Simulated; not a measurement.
# N_O (−1) in a 72-atom cell of ZnO (P6_3mc), part 2 of 2

One charge state (−1) of a substitutional impurity in ZnO (P6_3mc), run in a cell of 72 host atoms with 1 O taken out and 1 N put in.

Plane-wave PAW DFT, r2SCAN; relaxation and single points of a defect supercell at fixed charge in a uniform background.

So far: The starting structure; Geometry, r2SCAN.

### 3. Single point

Level of this step: plane-wave PAW DFT, r2SCAN; single point of a charged defect supercell on the structure relaxed with r2SCAN; PAW set soft_1.

Defect states can disperse in a cell of this size, so the energy is taken again at a 2×2×2 shifted mesh, on the relaxed structure. This run also reports how far each state near the gap is spread.

The sampling is now a 2×2×2 shifted mesh.

qm1.point/input.yaml

```yaml
crystal:
  checkpoint: "../qm1.relax.run"
  host: checkpoint
total_charge: -1
basis:
  ecutwfc: 500
  xc_grid: 2
hamiltonian:
  xc: r2scan
  pseudopotentials: { kind: paw, paw: { folder: soft_1 } }
kpoints:
  mp_grid: { grid: [2, 2, 2], shift: [0.5, 0.5, 0.5] }
scf:
  occupations: { method: fermi_dirac, width: 0.01 }
  max_iter: 100
output:
  forces: true
  eigenvalues: true
  charged_corrections:
    epsilon: [5.3, 5.3, 5.34]
    static_epsilon: [10.07, 10.07, 10.93]
    defect_position: [0.555556, 0.444444, 0.439946]
  eigenstates: { localisation: true }
  populations: true
  band_densities: [{ bands: [v1, v1] }, { bands: [c1, c1] }]
  write_density: true
  write_potential: true
  volumetric_format: npy
  elf: true
checkpoint:
  read: "../qm1.relax.run"
  write: "../qm1.point.run"
  compress: false
  write_wavefunctions: false
  write_every: 100000
```

Command:

```bash
dft run input.yaml --threads 4 --pin off --max-ram 15073MiB --backend cpu --events-out ev --progress --plain --runs-dir out
```

Numbers of over 12 decimals in the logs are rounded to 6 here.

Output:

```text
[...]
crystal.checkpoint: the structure is that of <dir>, a `relax` run, at its step 6: its result, under r2scan at a charge of -1 e; 72 atoms read, 0 with a starting moment; crystal.structure_sha256 for this input is
[...]
Crystal: 72 atoms, lattice volume = 850.248 Å³
Basis set: ecut = 500 eV, 21561 PW (Γ), exchange–correlation on 144×144×160 points (8 copies of the dense FFT grid, shifted against one another)
Bands: 396, of which v1, the nominal top of the filled ones, is band 324 counted from 1 (323 counted from 0)
Symmetry: 1 space group operations
[...]
k-points: 4 of 8 (time reversal used)
[...]
Stability of the state it starts from, as read at its close in the unpolarized treatment: not read negative (Ritz values of 1 − χ₀K, real part plus size of imaginary part, from 0.96 to 1.1, by its mixing steps under no symmetry)
[...]
SCF iter   8: F=-140024.269728 eV  HF=-140024.269728 eV  |F-HF|=3.90e-9  |Δ(HF+E_count)|=   9.66e-9  Δρ=7.50e-7  dr2=7.64e-9  dr2_τ=1.19e-10  ethr=1.54e-11  ⟨swp⟩=8.0  Hψ=9240  notcnv=0
SCF 1 converged in 8 iterations: F = -140024.269728 eV  dr2 = 7.64e-9
[...]
SCF converged after 8 iterations
Free energy (F): -140024.269728 eV
[...]
Internal energy: -140024.269728 eV  (E = F + TS)
E sigma→0 (E₀):  -140024.269728 eV
Fermi energy:    8.240147 eV
[...]
--- Forces (eV/Å), atoms counted from 1 ---
  atom   1  Zn    -0.00211952     0.01031635    -0.00336094
  atom   2  Zn     0.00539329    -0.00684602     0.00230041
  [... 24 atoms left out ...]
  atom  27  O     -0.00342639     0.00653414    -0.00616318
  [... 2 atoms left out ...]
  atom  30  Zn     0.00651158    -0.00514878     0.00478444
  [... 1 atom left out ...]
  atom  32  O     -0.00449765     0.00028736    -0.01498287
  atom  33  Zn    -0.01934229     0.00955277    -0.00023354
  [... 1 atom left out ...]
  atom  35  N      0.01704968    -0.01132621     0.00524189
  [... 1 atom left out ...]
  atom  37  Zn    -0.00310112     0.00389483     0.01404468
  atom  38  Zn     0.01003273     0.00015102     0.02366623
  [... 1 atom left out ...]
  atom  40  O     -0.00301737    -0.00379146    -0.02062680
  [... 21 atoms left out ...]
  atom  62  Zn    -0.00017320    -0.00110141     0.01355477
  [... 1 atom left out ...]
  atom  64  O     -0.00324905     0.00123362    -0.01484285
  [... 8 atoms left out ...]
  max |Σ_I F_I| component: 1.66e-2 eV/Å
[...]
F Makov-Payne    = n/a  (the rows are of the electrons' constant alone; dft place-levels tells what screens the charge)
[...]
--- Band table (eV) ---
[...]
[... further k-points left out ...]
--- Löwdin populations: 72 sites ---
  site symbol       q [e]
     0     Zn     10.5249
     1     Zn     10.5222
  [... 24 atoms left out ...]
    26      O      7.3210
  [... 2 atoms left out ...]
    29     Zn     10.5595
  [... 1 atom left out ...]
    31      O      7.3219
    32     Zn     10.5619
  [... 1 atom left out ...]
    34      N      6.7298
  [... 1 atom left out ...]
    36     Zn     10.5262
    37     Zn     10.5589
  [... 1 atom left out ...]
    39      O      7.3218
  [... 21 atoms left out ...]
    61     Zn     10.5593
  [... 1 atom left out ...]
    63      O      7.3219
  [... 8 atoms left out ...]
  spilling = 0.009358 (of n_electrons = 648.000000)
--- Band densities, each state counted as filled ---
  window                                       electrons  max residual (eV)  cut levels
  bands: [v1, v1]                               2.000000             1.4e-9           0
  bands: [c1, c1]                               2.000000             6.7e-5           0
```

Elapsed: 2.8 min, on 4 threads of Arm Neoverse V2, shared host; peak memory 7.4 GiB.

The column dr2 measures how far the density is from self-consistency, as an energy; F and HF (Harris–Foulkes) agree once it is small.

Under r2SCAN at a 2×2×2 shifted mesh the largest force component on this structure is 0.02 eV/Å.

States next to the filling edge at the first k-point, on the run's own zero (eigenstates.tsv). The participation number counts the atoms that a state is spread over, of 72; bands count from 0.

```
spin  band  energy (eV)  occupation  participation  largest share on  share
both   318        6.464        2.00           51.1               O39   0.04
both   319        6.556        2.00           56.0               O67   0.03
both   320        6.615        2.00           58.9               O52   0.03
both   321        7.228        2.00            5.9               N35   0.37
both   322        7.315        2.00            5.8               N35   0.37
both   323        7.383        2.00            6.3               N35   0.35
both   324        9.593        0.00           70.5               N35   0.02
both   325       10.432        0.00           59.1              Zn10   0.02
both   326       10.510        0.00           59.0               O39   0.03
both   327       10.752        0.00           69.4               O51   0.02
both   328       11.341        0.00           56.9               O48   0.03
```

Under r2SCAN at the first k-point of a 2×2×2 shifted mesh, the highest filled state is spread over 6 of 72 atoms, and the lowest empty one, 2.21 eV above it, is spread over 71 of 72 atoms.

Löwdin populations of the atoms near the centre, and their excess over far atoms of the same element, which can also hold differences between inequivalent host sites (the log counts sites from 0):

```
atom  distance from the centre (Å)  electrons  excess
 N35                          0.01      6.730       -
Zn30                          1.90     10.559   0.038
Zn62                          1.90     10.559   0.038
Zn38                          1.91     10.559   0.038
Zn33                          1.92     10.562   0.041
Zn37                          3.16     10.526   0.005
 O64                          3.24      7.322   0.000
 O32                          3.24      7.322   0.000
```

Smooth density of the highest filled band in the ac plane at fractional y = 0.444, through the centre, with atoms of Zn and O and N within 0.45 Å of it.

Ten steps, logarithmic in the rise over the least value, from '_' (0.00 Å⁻³) to '@' (0.42 Å⁻³), each cell a mean:
```
____________..________________________________________
____________..________________________________________
______________________________________________________
______________________________________________________
______________________________________________________
__________....______________..::______________....____
____________..______________..::________________..____
______________________________________________________
______________________________________________________
______________________________________________________
____________________..::::::..__::::::::..____________
______..........__..::--======--++==----::__....__....
..__..::==++++++::..::--++##%%##%%##==--::__==++==++--
..__..::++******--__::==**%%@@@@@@##++--....==******--
..____..::::::--..__..--==****==**++--::____::--..::::
______________________..::::..__::::....______________
__________________________..==++::____________________
__________..::..__________::##%%++____________..::____
__________....____________::++**==____________....____
________________________________..____________________
______________________________________________________
______________________________________________________
______________________________________________________
______________________________________________________
```
Columns run along a (9.7 Å), rows up along c (10.4 Å). Atoms in or near the plane, at fractional coordinates: Zn at (0.22, 0.25), O at (0.22, 0.44), Zn at (0.22, 0.75), O at (0.22, 0.94), Zn at (0.56, 0.26), N at (0.55, 0.44), Zn at (0.56, 0.74), O at (0.55, 0.93), Zn at (0.89, 0.25), O at (0.89, 0.44), Zn at (0.89, 0.75), O at (0.89, 0.94).

Smooth density of the lowest empty band in the ac plane at fractional y = 0.444, through the centre, with atoms of Zn and O and N within 0.45 Å of it.

Values in units of 1e-2 Å⁻³, 13 rows by 16 columns, each cell a mean:
```
0.2 0.2 0.4 2.5 0.9 0.1 0.2 0.1 1.7 1.9 0.2 0.2 0.1 0.8 2.6 0.5
0.2 0.2 0.1 0.5 0.2 0.1 0.2 0.1 0.5 0.5 0.1 0.2 0.2 0.2 0.5 0.1
0.2 0.2 0.3 0.2 0.2 0.2 0.2 0.2 0.2 0.2 0.2 0.2 0.2 0.2 0.2 0.2
0.1 0.1 0.2 0.3 0.2 0.1 0.1 0.1 0.3 0.3 0.1 0.1 0.1 0.2 0.3 0.2
0.1 0.1 0.2 0.3 0.2 0.1 0.1 0.1 0.2 0.2 0.1 0.1 0.1 0.2 0.3 0.2
0.2 0.2 0.2 0.1 0.1 0.2 0.2 0.1 0.1 0.1 0.1 0.2 0.2 0.2 0.1 0.2
0.2 0.2 0.2 1.0 0.4 0.1 0.1 0.2 1.2 1.3 0.2 0.1 0.1 0.3 1.0 0.2
0.1 0.1 0.4 2.0 0.7 0.1 0.1 0.3 1.9 2.0 0.3 0.1 0.1 0.5 2.0 0.4
0.2 0.2 0.2 0.1 0.1 0.2 0.1 0.1 0.2 0.2 0.1 0.1 0.2 0.2 0.1 0.1
0.1 0.1 0.2 0.4 0.2 0.2 0.1 0.1 0.5 0.6 0.1 0.1 0.2 0.2 0.4 0.2
0.1 0.1 0.2 0.2 0.2 0.1 0.1 0.1 0.3 0.3 0.1 0.1 0.1 0.2 0.2 0.2
0.2 0.2 0.2 0.2 0.2 0.1 0.1 0.2 0.2 0.2 0.2 0.1 0.1 0.2 0.2 0.2
0.3 0.3 0.1 0.1 0.1 0.2 0.3 0.2 0.1 0.1 0.2 0.3 0.2 0.1 0.1 0.1
```
Columns run along a (9.7 Å), rows up along c (10.4 Å). Atoms in or near the plane, at fractional coordinates: Zn at (0.22, 0.25), O at (0.22, 0.44), Zn at (0.22, 0.75), O at (0.22, 0.94), Zn at (0.56, 0.26), N at (0.55, 0.44), Zn at (0.56, 0.74), O at (0.55, 0.93), Zn at (0.89, 0.25), O at (0.89, 0.44), Zn at (0.89, 0.75), O at (0.89, 0.94).

ELF in the ac plane at fractional y = 0.444, through the centre, with atoms of Zn and O and N within 0.45 Å of it. It is the smooth field of the valence electrons, not physical close to the nuclei.

Ten even steps from '_' (0.00) to '@' (0.79), each cell a mean:
```
......==@@@@%%@@##::....==@@@@%%@@**::....--@@@@%%@@##
::....++@@##**@@%%::....++@@##++@@%%--....++@@##**@@%%
::__..==%%@@@@@@**::__..==%%@@@@@@##::__..==%%@@@@@@**
______..::------::______..--======::..____..::------::
..........____................__..............____....
..--::....______....--::....______....----..________..
--**++::..______..--**++::..______..--**++::..______..
==##**--..........==##**::..........==****--..........
--====::..........--==--::..........::====::..........
........__________........__________......____________
..........----::..........--======::..........----::..
......::**%%@@##--..::::--##@@@@%%++::::....**%%@@%%==
::....==@@%%%%@@**....::++@@##++@@##--....--@@@@%%@@##
--....**@@##**@@%%::..::**@@++::%%@@==....==@@%%**@@@@
::__..==%%@@@@@@**..__::**@@@@@@@@##--....--%%@@@@@@##
______..::------::____..::--======--..____..::------::
..........____......__......____......____....____....
..--::....______....::::....______....::::..________..
--**++::..______..--**++::..______..--**++::..______..
++##**--..........==##**--..........++##**--..........
--++==::..........--++++::......__..--++++::..........
........__________..::....__________..::....__________
..........----::............::::::............----::..
......::**%%@@##--......::++%%%%##--......::**%%@@%%--
```
Columns run along a (9.7 Å), rows up along c (10.4 Å). Atoms in or near the plane, at fractional coordinates: Zn at (0.22, 0.25), O at (0.22, 0.44), Zn at (0.22, 0.75), O at (0.22, 0.94), Zn at (0.56, 0.26), N at (0.55, 0.44), Zn at (0.56, 0.74), O at (0.55, 0.93), Zn at (0.89, 0.25), O at (0.89, 0.44), Zn at (0.89, 0.75), O at (0.89, 0.94).

From the caveats of place-levels on the r2SCAN run of this state at a 2×2×2 shifted mesh, each cut to its opening words:

- charge −1: it parts from the run at its places by a charge that spreads by about 1.6 Å along one vector (1.5 Å or more is wide), by its potential at epsilon [5.3, 5.3, [...]

### 4. Results

| Property | Result |
| --- | --- |
| charge | −1 |
| total moment | none, the run has no spin polarisation |
| energy gained in the first finished relaxation of this state as set up | 1.67 eV, from the randomly displaced start |
| largest displacement from the ideal sites | 0.07 Å |
| neighbours of N35 | Zn 1.90, Zn 1.90, Zn 1.90, Zn 1.91, Zn 3.16, O 3.24, O 3.24, O 3.25, O 3.25, O 3.25, O 3.26, O 3.26, O 3.26, O 3.26 Å |
| move of N35 off its site | 0.01 Å |
| highest filled state at the first k-point | spread over 6 of 72 atoms |
| lowest empty state at the first k-point | 2.21 eV above it, spread over 71 of 72 atoms |

At charge −1 the cell relaxes by 1.67 eV from its start (a figure that depends in part on that start) in its first finished relaxation; after the last one (r2SCAN) atoms stand up to 0.07 Å from the ideal sites; at the first k-point the highest filled state is spread over 6 of 72 atoms and the lowest empty one lies 2.21 eV above it. place-levels (r2SCAN) holds charge −1 at 0 μB, and puts (0/−1) at 0.62 eV above the valence top, with a gap of 1.23 eV. The energy fell by 1.671 eV from the randomly displaced start; against the sites as typed, Zn37 ends farthest off, by 0.07 Å, once the mean shift is taken out. Against a neutral run at the same places, place-levels reads the difference in charge as wide (1.62 Å where it is widest against the cell, wide from 1.46 Å); the carrier so read can be that of either run. What this leaves open: r2SCAN makes the gap too small and tends to spread out bound carriers.

[Logs are printed without paths, hosts, clocks, repeated set-up lines and the standing remarks that a program may print on its own settings, such as how far it seeks lower states.]

[Hosts, paths, dates, database ids (printed as entryN), source tags and the programs' standing remarks are cut or masked in the printed files.]

[A defect's name tells the site on which it was built; relaxed atoms can leave that site.]

[For some hosts the program warned that the k-mesh of the response run may be too coarse for force constants and the static dielectric constant; such warnings are not shown here.]
